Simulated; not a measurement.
# Calculated records

Some values are withheld and marked by numbers in brackets.

```cif
data_mgs
_symmetry_space_group_name_H-M 'Fm-3m'
_symmetry_Int_Tables_number 225
_cell_length_a 5.1820
_cell_length_b 5.1820
_cell_length_c 5.1820
_cell_angle_alpha 90.000
_cell_angle_beta 90.000
_cell_angle_gamma 90.000
_cell_volume 139.15
loop_
_atom_site_label
_atom_site_type_symbol
_atom_site_symmetry_multiplicity
_atom_site_Wyckoff_symbol
_atom_site_fract_x
_atom_site_fract_y
_atom_site_fract_z
_atom_site_occupancy
Mg1 Mg 4 a 0.00000 0.00000 0.00000 1
S1 S 4 b 0.50000 0.00000 0.00000 1
_calc_subject 'MgS (Niningerite, Fm-3m): from the cell to its phonons'
_calc_method 'DFT PBEsol, scalar-relativistic, plane waves, PAW'
_calc_program 'unnamed code'
_calc_settings_of_one_run 'cutoff 420 eV, 8×8×8 k-mesh, fixed occupations'
_calc_cost '3 runs, 7.6 s in all on 4 threads of Arm Neoverse V2, shared host (the runs of this entry)'
_calc_notes 'These are harmonic frequencies at zero temperature: anharmonic shifts, linewidths and thermal expansion are left out.'
_calc_space_group_after_relaxation_within_0p01_a 'Fm-3m'
_calc_volume_per_atom '17.4 Å³'
_calc_gap_on_the_k_mesh '2.73 eV'
_calc_highest_optical_mode_at_the_zone_centre_no_lo_to_term '243 cm⁻¹'
_calc_top_of_the_zone_centre_spectrum_with_the_field '[1]'
_calc_lowest_optical_zone_centre_mode '243 cm⁻¹'
_calc_mean_high_frequency_dielectric_constant '5.53'
_calc_mean_static_dielectric_constant '14.8'
_calc_largest_born_charge_third_of_the_trace '2.31 e'
_calc_imaginary_modes_at_gamma_the_only_wavevector_solved 'none'
```

Q: Give the missing entries.

[1] top of the zone-centre spectrum with the field (MgS (Niningerite, Fm-3m)): 397 cm⁻¹. With the macroscopic field of the longitudinal modes the top of the zone-centre spectrum lies at 397 cm⁻¹, against 243 cm⁻¹ without it.

[Logs are printed without paths, hosts, clocks, repeated set-up lines and the standing remarks that a program may print on its own settings, such as how far it seeks lower states.]

[Hosts, paths, dates, database ids (printed as entryN), source tags and the programs' standing remarks are cut or masked in the printed files.]
